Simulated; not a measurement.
# H_i (bond centre, by Cl) in CsGeCl3 (R3m), charge 0, part 2 of 2

Aim: the structure, spin and electronic states of H_i (bond centre, by Cl) in CsGeCl3 (R3m) with charge 0. The model is a cell of 40 host atoms with 1 H put in.

Plane-wave PAW DFT, PBEsol; relaxation and single points of a defect supercell.

So far: Starting point; Geometry, PBEsol.

## 3. Levels and charges at this geometry

Level of this step: plane-wave PAW DFT, PBEsol; single point of a neutral defect supercell on the structure relaxed with PBEsol.

Defect states can disperse in a cell of this size, so the energy is taken again at a 2×2×2 shifted mesh, on the relaxed structure. This run also reports how far each state near the gap is spread, and the spin density at the nuclei.

The sampling is now a 2×2×2 shifted mesh.

File q0_M1.point/input.yaml:

```yaml
crystal:
  checkpoint: "../q0_M1.relax.run"
  host: checkpoint
basis:
  ecutwfc: 420
  xc_grid: 2
hamiltonian:
  xc: pbesol
kpoints:
  mp_grid: { grid: [2, 2, 2], shift: [0.5, 0.5, 0.5] }
magnetization:
  spin_polarized: true
  initial_magnetization: 1
  spin_locking: { lock_magnetization: hard }
scf:
  occupations: { method: fermi_dirac, width: 0.01 }
  max_iter: 60
output:
  forces: true
  eigenvalues: true
  charged_corrections:
    epsilon: [5.05, 5.05, 4.92]
    static_epsilon: [20.45, 20.45, 16.14]
    defect_position: [0.253061, 0.753061, 0.366043]
  eigenstates: { localisation: true }
  populations: true
  efg: {}
checkpoint:
  read: "../q0_M1.relax.run"
  write: "../q0_M1.point.run"
  compress: false
  write_wavefunctions: false
  write_every: 100000
```

The run is started by

```console
$ dft run input.yaml --threads 4 --pin off --max-ram 6594MiB --backend cpu --events-out ev --progress --plain --runs-dir out
```

Numbers of over 12 decimals in the logs are rounded to 6 here.

Log:

```text
[...]
crystal.checkpoint: the structure is that of <dir>, a `relax` run, at its step 23: its result, under pbesol at a charge of 0 e; 41 atoms read, 0 with a starting moment; crystal.structure_sha256 for this input is
Cs: output.efg is read without spin–orbit coupling, which moves field gradients at and beside such atoms by some per cent and up to a factor of two; PAW files take it under magnetization.noncollinear and magnetization.spin_orbit
[...]
Crystal: 41 atoms, lattice volume = 1181.649 Å³
Basis set: ecut = 420 eV, 23073 PW (Γ), exchange–correlation on 144×144×144 points (8 copies of the dense FFT grid, shifted against one another)
Bands: 218, of which v1, the nominal top of the filled ones, is band 177 counted from 1 (176 counted from 0)
Symmetry: 1 space group operations
[...]
k-points: 4 of 8 (time reversal used)
[...]
Stability of the state it starts from, as read at its close in the collinear treatment: not read negative (Ritz values of 1 − χ₀K, real part plus size of imaginary part, from 1.0 to 1.8, by its mixing steps under no symmetry); [...]
Starting moments: Σ|m| = 1 μB on 41 of 41 sites; this step starts from the density that it was given
[...]
iter 1 solved again at ethr=9.34e-7 eV; its pass at ethr=3.10e-3 eV (dr2=3.30e-3 eV) is discarded
[...]
SCF iter   7: F=-104241.900158 eV  HF=-104241.900158 eV  |F-HF|=7.13e-10  |Δ(HF+E_count)|=   2.70e-8  Δρ=2.96e-7 (↑2.95e-7 ↓2.96e-7)  dr2=4.32e-9  dr2_m=6.63e-11  M=1.000 μB ∫|m|=1.061 μB  ethr=9.93e-12  ⟨swp⟩=3.1  Hψ=4664  notcnv=0
SCF 1 converged in 7 iterations: F = -104241.900158 eV  dr2 = 4.32e-9
[...]
SCF converged after 7 iterations
[...]
Magnetization: 1.0000 μB (177.0000 up, 176.0000 down)
Absolute magnetization: 1.0475 μB (∫|ρ↑−ρ↓|, with the PAW one-centre terms)
[...]
Per-site moments (μB) at R_I (Å): [(3.806178818619729e-5, 1.490580), (0.00660544, 0.989236), (0.0018172, 1.005985), [... 38 left out ...]
Free energy (F): -104241.900158 eV
[...]
Internal energy: -104241.900158 eV  (E = F + TS)
E sigma→0 (E₀):  -104241.900158 eV
Fermi energy:    5.406833 (↑ 6.021110, ↓ 4.738933) eV
[...]
--- Forces (eV/Å), atoms counted from 1 ---
  atom   1  Cs    -0.00112971     0.00330275    -0.00160659
  atom   2  Ge     0.00230569    -0.00428036    -0.00057216
  [... 1 atom left out ...]
  atom   4  Cl     0.00241853     0.00435578    -0.00806106
  [... 7 atoms left out ...]
  atom  12  Ge    -0.00023540    -0.00836322    -0.00489555
  atom  13  Cl     0.00037333    -0.01374065     0.03345523
  atom  14  Cl    -0.00705211     0.00643242     0.01754689
  atom  15  Cl     0.00706728     0.00621383     0.01756521
  [... 2 atoms left out ...]
  atom  18  Cl    -0.00015520     0.03855440    -0.03954039
  [... 12 atoms left out ...]
  atom  31  Cs     0.00079435     0.00335379    -0.00158772
  [... 3 atoms left out ...]
  atom  35  Cl    -0.00210932     0.00441839    -0.00766346
  [... 5 atoms left out ...]
  atom  41  H     -0.00012832    -0.02484879    -0.00038524
  max |Σ_I F_I| component: 2.52e-5 eV/Å
--- PAW observables at the nuclei: V_zz in 10²¹ V/m², potentials from the cell's mean, atoms counted from 1 ---
  atom   1  Cs V_zz =    -1.028475   η = 0.7826   by run symmetry: allowed
            electrostatic potential = -9372.815987 V   contact ρ = 1897980.902409 e/Å³   contact ρ_s (e/Å³): all electrons -0.006987, valence -0.006917
  [... 4 lines on atoms farther from the defect left out ...]
  atom   4  Cl V_zz =   +14.244589   η = 0.0231   by run symmetry: allowed
[...]
atom  12  Ge V_zz =   -22.959234   η = 0.0903   by run symmetry: allowed
[...]
atom  13  Cl V_zz =   +10.457316   η = 0.1651   by run symmetry: allowed
[...]
atom  14  Cl V_zz =   +16.329737   η = 0.0388   by run symmetry: allowed
[...]
atom  15  Cl V_zz =   +16.337604   η = 0.0390   by run symmetry: allowed
[...]
atom  18  Cl V_zz =   +14.756123   η = 0.0233   by run symmetry: allowed
[...]
atom  31  Cs V_zz =    -1.047374   η = 0.7211   by run symmetry: allowed
[...]
atom  35  Cl V_zz =   +14.239986   η = 0.0232   by run symmetry: allowed
[...]
atom  41  H  V_zz =    +0.900112   η = 0.0023   by run symmetry: allowed
[...]
--- Band table (eV; the first three rows and the last of 8) ---
[...]
[... further k-points left out ...]
--- Löwdin populations: 41 sites ---
  site symbol       q [e]    m [muB]
     0     Cs      8.2138    -0.0001
     1     Ge     13.5520     0.0182
  [... 1 atom left out ...]
     3     Cl      7.3490     0.0075
  [... 7 atoms left out ...]
    11     Ge     13.5539     0.3131
    12     Cl      7.3585     0.1041
    13     Cl      7.3336     0.0257
    14     Cl      7.3335     0.0259
  [... 2 atoms left out ...]
    17     Cl      7.3123     0.1478
  [... 12 atoms left out ...]
    30     Cs      8.2137    -0.0001
  [... 3 atoms left out ...]
    34     Cl      7.3490     0.0076
  [... 5 atoms left out ...]
    40      H      1.0231     0.1841
  spilling = 0.003740 (of n_electrons = 353.000000)
```

Elapsed: 2.6 min, on 4 threads of Arm Neoverse V1, shared host; peak memory 4.9 GiB.

Reading the cycles: dr2 is the Hartree energy of the density residual (eV), the measure of convergence; HF is the Harris–Foulkes estimate of the energy, which meets the free energy F at convergence.

Under PBEsol at a 2×2×2 shifted mesh the largest force component on this structure is 0.04 eV/Å.

From eigenstates.tsv, first k-point; energies on the run's zero. The participation number counts the atoms that a state is spread over, of 41; bands count from 0.

| spin | band | energy (eV) | occupation | participation | largest share on | share |
| --- | --- | --- | --- | --- | --- | --- |
| down | 170 | 2.780 | 1.00 | 24.0 | Ge32 | 0.07 |
| down | 171 | 2.862 | 1.00 | 24.5 | Ge22 | 0.10 |
| down | 172 | 3.201 | 1.00 | 19.9 | Ge27 | 0.14 |
| down | 173 | 3.430 | 1.00 | 18.7 | Ge37 | 0.09 |
| down | 174 | 3.515 | 1.00 | 18.9 | Ge17 | 0.11 |
| down | 175 | 3.913 | 1.00 | 23.3 | Ge17 | 0.08 |
| down | 176 | 5.561 | 0.00 | 7.4 | Ge12 | 0.24 |
| down | 177 | 6.851 | 0.00 | 19.6 | Ge27 | 0.10 |
| down | 178 | 6.890 | 0.00 | 13.8 | Ge22 | 0.15 |
| down | 179 | 7.158 | 0.00 | 14.3 | Ge2 | 0.12 |
| down | 180 | 7.187 | 0.00 | 17.2 | Ge27 | 0.14 |
| up | 171 | 2.832 | 1.00 | 24.9 | Ge22 | 0.09 |
| up | 172 | 3.163 | 1.00 | 19.6 | Ge27 | 0.14 |
| up | 173 | 3.421 | 1.00 | 18.7 | Ge37 | 0.09 |
| up | 174 | 3.469 | 1.00 | 19.4 | Ge22 | 0.11 |
| up | 175 | 3.877 | 1.00 | 23.9 | Ge27 | 0.08 |
| up | 176 | 5.142 | 1.00 | 7.5 | Ge12 | 0.23 |
| up | 177 | 6.819 | 0.00 | 20.6 | Ge22 | 0.08 |
| up | 178 | 6.878 | 0.00 | 14.4 | Ge22 | 0.15 |
| up | 179 | 7.124 | 0.00 | 15.6 | Ge2 | 0.11 |
| up | 180 | 7.172 | 0.00 | 20.2 | Ge27 | 0.11 |
| up | 181 | 7.185 | 0.00 | 17.8 | Ge37 | 0.09 |

Under PBEsol at the first k-point of a 2×2×2 shifted mesh, the highest filled state is spin up, spread over 8 of 41 atoms, and the lowest empty one, 0.42 eV above it, is spin down, spread over 7 of 41 atoms.

Valence electrons by atom (Löwdin), nearest atoms first, with the excess over far atoms of the same element, which can also hold differences between inequivalent host sites (the log counts sites from 0):

| atom | distance from the centre (Å) | electrons | excess |
| --- | --- | --- | --- |
| H41 | 0.61 | 1.023 | - |
| Ge12 | 1.47 | 13.554 | 0.003 |
| Cl13 | 1.83 | 7.358 | 0.000 |
| Cl14 | 2.67 | 7.334 | -0.025 |
| Cl15 | 2.67 | 7.333 | -0.025 |
| Cl35 | 3.19 | 7.349 | -0.009 |
| Cl4 | 3.19 | 7.349 | -0.009 |
| Cs31 | 3.92 | 8.214 | -0.004 |

The largest moments in the atoms' spheres: Cl18 0.14, H41 0.13, Cl13 0.07, Ge12 0.05, Ge17 0.04, Cl15 0.02 μB.

Isotropic hyperfine couplings from the contact spin densities (Fermi contact term with core polarisation, no dipolar part), the largest:

| atom | isotope | distance from the centre (Å) | contact spin density (e/Å³) | A (MHz) |
| --- | --- | --- | --- | --- |
| Ge12 | 73Ge | 1.47 | 20.0 | -463.3 |
| H41 | 1H | 0.61 | 0.606 | 401.2 |
| Ge17 | 73Ge | 4.11 | 4.56 | -105.7 |
| Cl18 | 35Cl | 3.97 | 1.42 | 92.1 |
| Cl13 | 35Cl | 1.83 | 1.09 | 70.7 |
| Cl15 | 35Cl | 2.67 | 0.380 | 24.7 |
| Cl14 | 35Cl | 2.67 | 0.379 | 24.6 |
| Ge32 | 73Ge | 5.39 | 0.332 | -7.7 |
| Ge2 | 73Ge | 5.38 | 0.328 | -7.6 |
| Cl4 | 35Cl | 3.19 | 0.112 | 7.3 |

## 4. Outcome

| Item | Value |
| --- | --- |
| charge | 0 |
| total moment | 1.00 μB, locked in the input |
| energy gained in the first finished relaxation of this state as set up | 4.65 eV, from the start as set up |
| largest displacement from the places given at the start | 0.81 Å |
| neighbours of H41 | Ge 1.60, Cl 2.06, Cl 2.84, Cl 2.84, Cl 3.08, Cl 3.08 Å |
| highest filled state at the first k-point | spin up, spread over 8 of 41 atoms |
| lowest empty state at the first k-point | 0.42 eV above it, spin down, spread over 7 of 41 atoms |
| largest contact hyperfine coupling | -463 MHz (73Ge, Ge12) |

What this shows: At charge 0 the cell relaxes by 4.65 eV from its start (a figure that depends in part on that start) in its first finished relaxation; after the last one (PBEsol) atoms stand up to 0.81 Å from the places given at the start; at the first k-point the highest filled state is spread over 8 of 41 atoms and the lowest empty one lies 0.42 eV above it. The energy fell by 4.655 eV from the randomly displaced start; against the sites as typed, Cl13 ends farthest off, by 0.81 Å, once the mean shift is taken out. H41 ends 0.61 Å from where it was put, so the defect's name tells the start alone. What this leaves open: PBEsol makes the gap too small and tends to spread out bound carriers; spin–orbit coupling, which can matter with heavy atoms, is left out.

[Logs are printed without paths, hosts, clocks, repeated set-up lines and the standing remarks that a program may print on its own settings, such as how far it seeks lower states.]

[Hosts, paths, dates, database ids (printed as entryN), source tags and the programs' standing remarks are cut or masked in the printed files.]

[A defect's name tells the site on which it was built; relaxed atoms can leave that site.]

[For some hosts the program warned that the k-mesh of the response run may be too coarse for force constants and the static dielectric constant; such warnings are not shown here.]
